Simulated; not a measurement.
## Collinear magnetic orders of Sr2Fe2S2OF2

Wanted: the moments of Sr2Fe2S2OF2 and the energy of each order that was tried.

Program: an electronic-structure code. Level of theory: PBE with U = 4.5 eV on Fe d; plane-wave spin-polarised DFT, collinear, default PAW files, self-consistent single point. Results are calculated unless marked as measured.

This is a report of a sequence of runs, with most program output left out.

In doubt: warnings of the run leave room for a lower electronic state (step 2), so energies may not be the lowest and differences between runs may mislead.

## (1) Starting point

It takes space group I4/mmm (No. 139, tetragonal). The conventional cell has a = 4.040 Å, b = 4.040 Å, c = 17.998 Å, α = 90.00°, β = 90.00°, γ = 90.00°. Sr has 4 F at 2.47 Å and 1 O at 3.08 Å and 4 S at 3.18 Å nearest. Nearest to Fe lie 2 O at 2.02 Å and 4 S at 2.63 Å. S has 4 Fe at 2.63 Å and 4 Sr at 3.18 Å nearest. O has 4 Fe at 2.02 Å and 2 Sr at 3.08 Å nearest. Nearest to F lie 4 Sr at 2.47 Å. Farther neighbours and most contacts between anions are not listed.

## (2) Start 1: ferro ++

A self-consistent run from these starting moments shows which magnetic state they lead to.

All moments start parallel, the simplest order.

File input.yaml:

```yaml
crystal:
  lattice:
    - [-2.02, 2.02, 8.999]
    - [2.02, -2.02, 8.999]
    - [2.02, 2.02, -8.999]
  atoms:
    - { symbol: Sr, position: [0.671, 0.671, 0.0] }
    - { symbol: Sr, position: [0.329, 0.329, 0.0] }
    - { symbol: Fe, position: [0.0, 0.5, 0.5], spin: 4.0 }
    - { symbol: Fe, position: [0.5, 0.0, 0.5], spin: 4.0 }
    - { symbol: S, position: [0.09381, 0.09381, 0.0] }
    - { symbol: S, position: [0.90619, 0.90619, 0.0] }
    - { symbol: O, position: [0.5, 0.5, 0.0] }
    - { symbol: F, position: [0.25, 0.75, 0.5] }
    - { symbol: F, position: [0.75, 0.25, 0.5] }
magnetization:
  spin_polarized: true
kpoints:
  mp_grid: { grid: [10, 10, 10] }
hamiltonian:
  xc: pbe
  hubbard: { sites: [{ species: Fe, l: d, u_eff: 4.5 }] }
scf:
  occupations: { method: fermi_dirac, width: 0.05 }
checkpoint:
  write: ground.run
  compress: false
  write_wavefunctions: false
  write_every: 100000
```

Command:

```console
$ dft run input.yaml --threads 8 --pin off --max-ram 15360MiB --backend cpu --events-out ev --progress --plain --runs-dir out
```

Wall time 70 s (8 threads of Arm Neoverse V2, shared host); peak memory 5.5 GiB; 8.9 min of CPU time.

Site moment by atom:

```tsv
atom	site moment (μB)
Sr1	0.01
Sr2	0.01
Fe3	3.32
Fe4	3.32
S5	0.12
S6	0.12
O7	0.20
F8	0.00
F9	0.00
```

The run ends ferromagnetic, with moments up to 3.32 μB.

## (3) Start 2: antiferro q=(0,1/2,0) +−+−

Wavevectors q are in fractions of the reciprocal vectors of the first cell as typed.

Opposed moments come next; the k mesh has the same density, so that energies compare.

The shells start from the occupation matrices of the lowest run so far, in the hope that the orders share one orbital state.

This order needs a doubled cell of 18 atoms.

File input.yaml:

```yaml
crystal:
  lattice:
    - [-2.02, 2.02, 8.999]
    - [4.04, -4.04, 17.998]
    - [2.02, 2.02, -8.999]
  atoms:
    - { symbol: Sr, position: [0.671, 0.3355, 0.0] }
    - { symbol: Sr, position: [0.671, 0.8355, 0.0] }
    - { symbol: Sr, position: [0.329, 0.1645, 0.0] }
    - { symbol: Sr, position: [0.329, 0.6645, 0.0] }
    - { symbol: Fe, position: [0.0, 0.25, 0.5], spin: 4.0 }
    - { symbol: Fe, position: [0.0, 0.75, 0.5], spin: -4.0 }
    - { symbol: Fe, position: [0.5, 0.0, 0.5], spin: 4.0 }
    - { symbol: Fe, position: [0.5, 0.5, 0.5], spin: -4.0 }
    - { symbol: S, position: [0.09381, 0.046905, 0.0] }
    - { symbol: S, position: [0.09381, 0.546905, 0.0] }
    - { symbol: S, position: [0.90619, 0.453095, 0.0] }
    - { symbol: S, position: [0.90619, 0.953095, 0.0] }
    - { symbol: O, position: [0.5, 0.25, 0.0] }
    - { symbol: O, position: [0.5, 0.75, 0.0] }
    - { symbol: F, position: [0.25, 0.375, 0.5] }
    - { symbol: F, position: [0.25, 0.875, 0.5] }
    - { symbol: F, position: [0.75, 0.125, 0.5] }
    - { symbol: F, position: [0.75, 0.625, 0.5] }
magnetization:
  spin_polarized: true
kpoints:
  mp_grid: { grid: [10, 5, 10] }
hamiltonian:
  xc: pbe
  hubbard:
    occupation_matrices:
      a2_more:
        matrix:
          - [0.9909, 0.0, 0.0, -0.0027, 0.0]
          - [0.0, 0.9954, 0.0, 0.0, 0.0]
          - [0.0, 0.0, 0.998, 0.0, 0.0]
          - [-0.0027, 0.0, 0.0, 0.9899, 0.0]
          - [0.0, 0.0, 0.0, 0.0, 0.998]
      a2_less:
        matrix:
          - [0.7924, 0.0, 0.0, -0.3359, 0.0]
          - [0.0, 0.1017, 0.0, 0.0, 0.0]
          - [0.0, 0.0, 0.0479, 0.0, 0.0]
          - [-0.3359, 0.0, 0.0, 0.3407, 0.0]
          - [0.0, 0.0, 0.0, 0.0, 0.0536]
      a3_more:
        matrix:
          - [0.9909, 0.0, 0.0, 0.0027, 0.0]
          - [0.0, 0.998, 0.0, 0.0, 0.0]
          - [0.0, 0.0, 0.9954, 0.0, 0.0]
          - [0.0027, 0.0, 0.0, 0.9899, 0.0]
          - [0.0, 0.0, 0.0, 0.0, 0.998]
      a3_less:
        matrix:
          - [0.7924, 0.0, 0.0, 0.3359, 0.0]
          - [0.0, 0.0479, 0.0, 0.0, 0.0]
          - [0.0, 0.0, 0.1017, 0.0, 0.0]
          - [0.3359, 0.0, 0.0, 0.3407, 0.0]
          - [0.0, 0.0, 0.0, 0.0, 0.0536]
    sites:
      - { site: 4, l: d, u_eff: 4.5, starting_ns: [{ spin: up, occupation_matrix: a2_more }, { spin: down, occupation_matrix: a2_less }] }
      - { site: 5, l: d, u_eff: 4.5, starting_ns: [{ spin: up, occupation_matrix: a2_less }, { spin: down, occupation_matrix: a2_more }] }
      - { site: 6, l: d, u_eff: 4.5, starting_ns: [{ spin: up, occupation_matrix: a3_more }, { spin: down, occupation_matrix: a3_less }] }
      - { site: 7, l: d, u_eff: 4.5, starting_ns: [{ spin: up, occupation_matrix: a3_less }, { spin: down, occupation_matrix: a3_more }] }
scf:
  occupations: { method: fermi_dirac, width: 0.05 }
  lower_state_search: "off"
checkpoint:
  write: ground.run
  compress: false
  write_wavefunctions: false
  write_every: 100000
```

Run time: 2.1 min. Hardware: 8 threads; peak memory 6.2 GiB.

Site moment by atom:

```tsv
atom	site moment (μB)
Sr1	0.00
Sr2	0.00
Sr3	0.00
Sr4	0.00
Fe5	3.30
Fe6	-3.30
Fe7	3.28
Fe8	-3.28
S9	0.05
S10	-0.05
S11	-0.05
S12	0.05
O13	0.10
O14	-0.10
F15	0.00
F16	0.00
F17	0.00
F18	0.00
```

The run ends antiferromagnetic, with moments up to 3.3 μB, 10.5 meV an atom below the first run in free energy.

## (4) Order 3, typed as antiferro +−

The density is converged from the given moments; the state reached depends on that start.

The shells start from the occupation matrices of the lowest run so far, in the hope that the orders share one orbital state.

File input.yaml:

```yaml
crystal:
  lattice:
    - [-2.02, 2.02, 8.999]
    - [2.02, -2.02, 8.999]
    - [2.02, 2.02, -8.999]
  atoms:
    - { symbol: Sr, position: [0.671, 0.671, 0.0] }
    - { symbol: Sr, position: [0.329, 0.329, 0.0] }
    - { symbol: Fe, position: [0.0, 0.5, 0.5], spin: 4.0 }
    - { symbol: Fe, position: [0.5, 0.0, 0.5], spin: -4.0 }
    - { symbol: S, position: [0.09381, 0.09381, 0.0] }
    - { symbol: S, position: [0.90619, 0.90619, 0.0] }
    - { symbol: O, position: [0.5, 0.5, 0.0] }
    - { symbol: F, position: [0.25, 0.75, 0.5] }
    - { symbol: F, position: [0.75, 0.25, 0.5] }
magnetization:
  spin_polarized: true
kpoints:
  mp_grid: { grid: [10, 10, 10] }
hamiltonian:
  xc: pbe
  hubbard:
    occupation_matrices:
      a2_more:
        matrix:
          - [0.9902, 0.0, 0.0, -0.0019, 0.0]
          - [0.0, 0.9952, 0.0, 0.0, 0.0]
          - [0.0, 0.0, 0.998, 0.0, 0.0]
          - [-0.0019, 0.0, 0.0, 0.9877, 0.0]
          - [0.0, 0.0, 0.0, 0.0, 0.9955]
      a2_less:
        matrix:
          - [0.8042, 0.0, 0.0, -0.3329, 0.0]
          - [0.0, 0.1047, 0.0, 0.0, 0.0]
          - [0.0, 0.0, 0.0478, 0.0, 0.0]
          - [-0.3329, 0.0, 0.0, 0.3329, 0.0]
          - [0.0, 0.0, 0.0, 0.0, 0.0553]
      a3_more:
        matrix:
          - [0.9902, 0.0, 0.0, 0.0027, 0.0]
          - [0.0, 0.9979, 0.0, 0.0, 0.0]
          - [0.0, 0.0, 0.9951, 0.0, 0.0]
          - [0.0027, 0.0, 0.0, 0.987, 0.0]
          - [0.0, 0.0, 0.0, 0.0, 0.9946]
      a3_less:
        matrix:
          - [0.8052, 0.0, 0.0, 0.324, 0.0]
          - [0.0, 0.0496, 0.0, 0.0, 0.0]
          - [0.0, 0.0, 0.1039, 0.0, 0.0]
          - [0.324, 0.0, 0.0, 0.3498, 0.0]
          - [0.0, 0.0, 0.0, 0.0, 0.0553]
    sites:
      - { site: 2, l: d, u_eff: 4.5, starting_ns: [{ spin: up, occupation_matrix: a2_more }, { spin: down, occupation_matrix: a2_less }] }
      - { site: 3, l: d, u_eff: 4.5, starting_ns: [{ spin: up, occupation_matrix: a3_less }, { spin: down, occupation_matrix: a3_more }] }
scf:
  occupations: { method: fermi_dirac, width: 0.05 }
  lower_state_search: "off"
checkpoint:
  write: ground.run
  compress: false
  write_wavefunctions: false
  write_every: 100000
```

Wall time 41 s (8 threads); peak memory 2.4 GiB.

Site moment by atom:

```tsv
atom	site moment (μB)
Sr1	0.00
Sr2	0.00
Fe3	3.29
Fe4	-3.29
S5	0.00
S6	0.00
O7	0.00
F8	0.00
F9	0.00
```

The run ends antiferromagnetic, with moments up to 3.29 μB, 14.0 meV an atom below the first run in free energy.

## (5) Run 4 (antiferro q=(0,0,1/2) +−+−)

To compare like with like, the orbital state of the lowest run so far is carried over.

This order needs a doubled cell of 18 atoms.

File input.yaml:

```yaml
crystal:
  lattice:
    - [-2.02, 2.02, 8.999]
    - [2.02, -2.02, 8.999]
    - [4.04, 4.04, -17.998]
  atoms:
    - { symbol: Sr, position: [0.671, 0.671, 0.0] }
    - { symbol: Sr, position: [0.671, 0.671, 0.5] }
    - { symbol: Sr, position: [0.329, 0.329, 0.0] }
    - { symbol: Sr, position: [0.329, 0.329, 0.5] }
    - { symbol: Fe, position: [0.0, 0.5, 0.25], spin: 4.0 }
    - { symbol: Fe, position: [0.0, 0.5, 0.75], spin: -4.0 }
    - { symbol: Fe, position: [0.5, 0.0, 0.25], spin: 4.0 }
    - { symbol: Fe, position: [0.5, 0.0, 0.75], spin: -4.0 }
    - { symbol: S, position: [0.09381, 0.09381, 0.0] }
    - { symbol: S, position: [0.09381, 0.09381, 0.5] }
    - { symbol: S, position: [0.90619, 0.90619, 0.0] }
    - { symbol: S, position: [0.90619, 0.90619, 0.5] }
    - { symbol: O, position: [0.5, 0.5, 0.0] }
    - { symbol: O, position: [0.5, 0.5, 0.5] }
    - { symbol: F, position: [0.25, 0.75, 0.25] }
    - { symbol: F, position: [0.25, 0.75, 0.75] }
    - { symbol: F, position: [0.75, 0.25, 0.25] }
    - { symbol: F, position: [0.75, 0.25, 0.75] }
magnetization:
  spin_polarized: true
kpoints:
  mp_grid: { grid: [10, 10, 5] }
hamiltonian:
  xc: pbe
  hubbard:
    occupation_matrices:
      a2_more:
        matrix:
          - [0.9905, 0.0, 0.0, -0.002, 0.0]
          - [0.0, 0.995, 0.0, 0.0, 0.0]
          - [0.0, 0.0, 0.998, 0.0, 0.0]
          - [-0.002, 0.0, 0.0, 0.9859, 0.0]
          - [0.0, 0.0, 0.0, 0.0, 0.9928]
      a2_less:
        matrix:
          - [0.8131, 0.0, 0.0, -0.3266, 0.0]
          - [0.0, 0.1093, 0.0, 0.0, 0.0]
          - [0.0, 0.0, 0.0476, 0.0, 0.0]
          - [-0.3266, 0.0, 0.0, 0.3278, 0.0]
          - [0.0, 0.0, 0.0, 0.0, 0.0567]
      a3_more:
        matrix:
          - [0.9905, 0.0, 0.0, 0.002, 0.0]
          - [0.0, 0.998, 0.0, 0.0, 0.0]
          - [0.0, 0.0, 0.995, 0.0, 0.0]
          - [0.002, 0.0, 0.0, 0.9859, 0.0]
          - [0.0, 0.0, 0.0, 0.0, 0.9928]
      a3_less:
        matrix:
          - [0.8131, 0.0, 0.0, 0.3266, 0.0]
          - [0.0, 0.0476, 0.0, 0.0, 0.0]
          - [0.0, 0.0, 0.1093, 0.0, 0.0]
          - [0.3266, 0.0, 0.0, 0.3279, 0.0]
          - [0.0, 0.0, 0.0, 0.0, 0.0567]
    sites:
      - { site: 4, l: d, u_eff: 4.5, starting_ns: [{ spin: up, occupation_matrix: a2_more }, { spin: down, occupation_matrix: a2_less }] }
      - { site: 5, l: d, u_eff: 4.5, starting_ns: [{ spin: up, occupation_matrix: a2_less }, { spin: down, occupation_matrix: a2_more }] }
      - { site: 6, l: d, u_eff: 4.5, starting_ns: [{ spin: up, occupation_matrix: a3_more }, { spin: down, occupation_matrix: a3_less }] }
      - { site: 7, l: d, u_eff: 4.5, starting_ns: [{ spin: up, occupation_matrix: a3_less }, { spin: down, occupation_matrix: a3_more }] }
scf:
  occupations: { method: fermi_dirac, width: 0.05 }
  lower_state_search: "off"
checkpoint:
  write: ground.run
  compress: false
  write_wavefunctions: false
  write_every: 100000
```

The job ended after 82 s (8 threads; peak memory 6.5 GiB).

The run ends antiferromagnetic, with moments up to 3.28 μB, 13.9 meV an atom below the first run in free energy.

## (6) Order 5, typed as antiferro q=(0,1/2,0) +−+−

The same order again, its shells started from the orbital state of the lowest run.

input.yaml, the sections that differ from step 5:

```yaml
crystal:
  lattice:
    - [-2.02, 2.02, 8.999]
    - [4.04, -4.04, 17.998]
    - [2.02, 2.02, -8.999]
  atoms:
    - { symbol: Sr, position: [0.671, 0.3355, 0.0] }
    - { symbol: Sr, position: [0.671, 0.8355, 0.0] }
    - { symbol: Sr, position: [0.329, 0.1645, 0.0] }
    - { symbol: Sr, position: [0.329, 0.6645, 0.0] }
    - { symbol: Fe, position: [0.0, 0.25, 0.5], spin: 4.0 }
    - { symbol: Fe, position: [0.0, 0.75, 0.5], spin: -4.0 }
    - { symbol: Fe, position: [0.5, 0.0, 0.5], spin: 4.0 }
    - { symbol: Fe, position: [0.5, 0.5, 0.5], spin: -4.0 }
    - { symbol: S, position: [0.09381, 0.046905, 0.0] }
    - { symbol: S, position: [0.09381, 0.546905, 0.0] }
    - { symbol: S, position: [0.90619, 0.453095, 0.0] }
    - { symbol: S, position: [0.90619, 0.953095, 0.0] }
    - { symbol: O, position: [0.5, 0.25, 0.0] }
    - { symbol: O, position: [0.5, 0.75, 0.0] }
    - { symbol: F, position: [0.25, 0.375, 0.5] }
    - { symbol: F, position: [0.25, 0.875, 0.5] }
    - { symbol: F, position: [0.75, 0.125, 0.5] }
    - { symbol: F, position: [0.75, 0.625, 0.5] }
kpoints:
  mp_grid: { grid: [10, 5, 10] }
# magnetization, hamiltonian, scf, checkpoint: as in step 5
```

Wall time 1.8 min (8 threads); peak memory 6.2 GiB; 14 min of CPU time.

The run ends antiferromagnetic, with moments up to 3.3 μB, 10.5 meV an atom below the first run in free energy.

It ends on the same state as the earlier run of this order.

## (7) Order 6, typed as ferro ++

The same order again, its shells started from the orbital state of the lowest run.

File input.yaml:

```yaml
crystal:
  lattice:
    - [-2.02, 2.02, 8.999]
    - [2.02, -2.02, 8.999]
    - [2.02, 2.02, -8.999]
  atoms:
    - { symbol: Sr, position: [0.671, 0.671, 0.0] }
    - { symbol: Sr, position: [0.329, 0.329, 0.0] }
    - { symbol: Fe, position: [0.0, 0.5, 0.5], spin: 4.0 }
    - { symbol: Fe, position: [0.5, 0.0, 0.5], spin: 4.0 }
    - { symbol: S, position: [0.09381, 0.09381, 0.0] }
    - { symbol: S, position: [0.90619, 0.90619, 0.0] }
    - { symbol: O, position: [0.5, 0.5, 0.0] }
    - { symbol: F, position: [0.25, 0.75, 0.5] }
    - { symbol: F, position: [0.75, 0.25, 0.5] }
magnetization:
  spin_polarized: true
kpoints:
  mp_grid: { grid: [10, 10, 10] }
hamiltonian:
  xc: pbe
  hubbard:
    occupation_matrices:
      a2_more:
        matrix:
          - [0.9905, 0.0, 0.0, -0.002, 0.0]
          - [0.0, 0.995, 0.0, 0.0, 0.0]
          - [0.0, 0.0, 0.998, 0.0, 0.0]
          - [-0.002, 0.0, 0.0, 0.9859, 0.0]
          - [0.0, 0.0, 0.0, 0.0, 0.9928]
      a2_less:
        matrix:
          - [0.8131, 0.0, 0.0, -0.3266, 0.0]
          - [0.0, 0.1093, 0.0, 0.0, 0.0]
          - [0.0, 0.0, 0.0476, 0.0, 0.0]
          - [-0.3266, 0.0, 0.0, 0.3278, 0.0]
          - [0.0, 0.0, 0.0, 0.0, 0.0567]
      a3_more:
        matrix:
          - [0.9905, 0.0, 0.0, 0.002, 0.0]
          - [0.0, 0.998, 0.0, 0.0, 0.0]
          - [0.0, 0.0, 0.995, 0.0, 0.0]
          - [0.002, 0.0, 0.0, 0.9859, 0.0]
          - [0.0, 0.0, 0.0, 0.0, 0.9928]
      a3_less:
        matrix:
          - [0.8131, 0.0, 0.0, 0.3266, 0.0]
          - [0.0, 0.0476, 0.0, 0.0, 0.0]
          - [0.0, 0.0, 0.1093, 0.0, 0.0]
          - [0.3266, 0.0, 0.0, 0.3279, 0.0]
          - [0.0, 0.0, 0.0, 0.0, 0.0567]
    sites:
      - { site: 2, l: d, u_eff: 4.5, starting_ns: [{ spin: up, occupation_matrix: a2_more }, { spin: down, occupation_matrix: a2_less }] }
      - { site: 3, l: d, u_eff: 4.5, starting_ns: [{ spin: up, occupation_matrix: a3_more }, { spin: down, occupation_matrix: a3_less }] }
scf:
  occupations: { method: fermi_dirac, width: 0.05 }
  lower_state_search: "off"
checkpoint:
  write: ground.run
  compress: false
  write_wavefunctions: false
  write_every: 100000
```

Elapsed: 45 s, on 8 threads; peak memory 2.4 GiB; 5.8 min of CPU time.

The run ends ferromagnetic, with moments up to 3.32 μB.

It ends on the same state as the earlier run of this order.

## (8) Ranking

Lowest of the starts tried; no proof of the ground state. Ranking, by row:

```tsv
typed order	final state	order kept	energy over the lowest (meV an atom)	energy (meV a magnetic atom)	largest moment (μB)	net moment (μB a cell)	atoms
antiferro +-	antiferromagnetic	yes	0	0	3.287	0	9
antiferro q=(0,0,1/2) +-+-	antiferromagnetic	yes	0.093	0.419	3.276	0	18
antiferro q=(0,1/2,0) +-+-	antiferromagnetic	yes	3.582	16.12	3.3	0	18
ferro ++	ferromagnetic	yes	14.04	63.19	3.316	8	9
```

## (9) Against a Heisenberg model

Couplings from a run on the lowest state (constrained moments), the nearest shells, then any above a tenth of the largest J:

```tsv
pair	distance (Å)	mean J (meV)	range within the shell (meV)
Fe–Fe	2.86	-8.17	0
Fe–Fe	4.04	-3.58	10
Fe–Fe	5.71	-0.0229	0
Fe–Fe	6.39	0.0176	0
Fe–Fe	8.08	-0.0317	0.22
Fe–Fe	8.57	-0.0149	0
Fe–Fe	9.00	-1.9e-4	0
Fe–Fe	9.03	-0.00294	0.0056
```

With E = −Σ J e·e over ordered pairs, summed pair by pair out to 11.43 Å, the orders cost (meV a magnetic atom):

```tsv
typed order	self-consistent	from the couplings
antiferro +-	0.0	0.0
antiferro q=(0,0,1/2) +-+-	0.4	3.9
antiferro q=(0,1/2,0) +-+-	16.1	18.1
ferro ++	63.2	65.3
```

## (10) Outcome

```json
{"lowest state found": "antiferromagnetic (typed antiferro +−)", "largest site moment in that state": "3.29 μB", "net moment a cell in that state": "0 μB", "next state": "antiferromagnetic, 0.419 meV a magnetic atom higher"}
```

Of the runs that finished, the antiferromagnetic state from the start «antiferro +−» lies lowest, with moments up to 3.29 μB, 0.42 meV a magnetic atom below the next, another antiferromagnetic state. The two lowest states lie so close that the mesh, the functional or spin–orbit coupling could swap them. The moments on Fe change by no more than 2 % between the orders, so they keep their size. A coupling run on the lowest state with moments reads a negative rotation (-5.1 meV a cell at q = (0.20, -0.30, -0.20) of its cell, a point of a coarse mesh), so another order, collinear or not, may lie lower; for orders in the ranking the self-consistent energies outweigh this reading. The couplings rank the orders as the self-consistent runs do; the largest miss is 3.53 meV, on an order at 0.419 meV.

To bear in mind: Only 4 distinct end states were reached, which is no proof of the ground state: further patterns and wavevectors are not in the ranking. The cell is a database entry; whether it is the phase that this substance takes at low temperature was not checked, so the results belong to this structure alone. The program's own search for lower states was off in the run that this rests on.

[Logs and program files are shortened in this print: banners, set-up blocks, solver, clock and traceback lines can be left out without a mark of their own.]

[Logs are printed without paths, hosts, clocks, repeated set-up lines and the standing remarks that a program may print on its own settings, such as how far it seeks lower states.]

[Hosts, paths, dates, database ids (printed as entryN), source tags and the programs' standing remarks are cut or masked in the printed files.]

[Where a cell is said to come from a database of computed structures, the database is the Materials Project.]
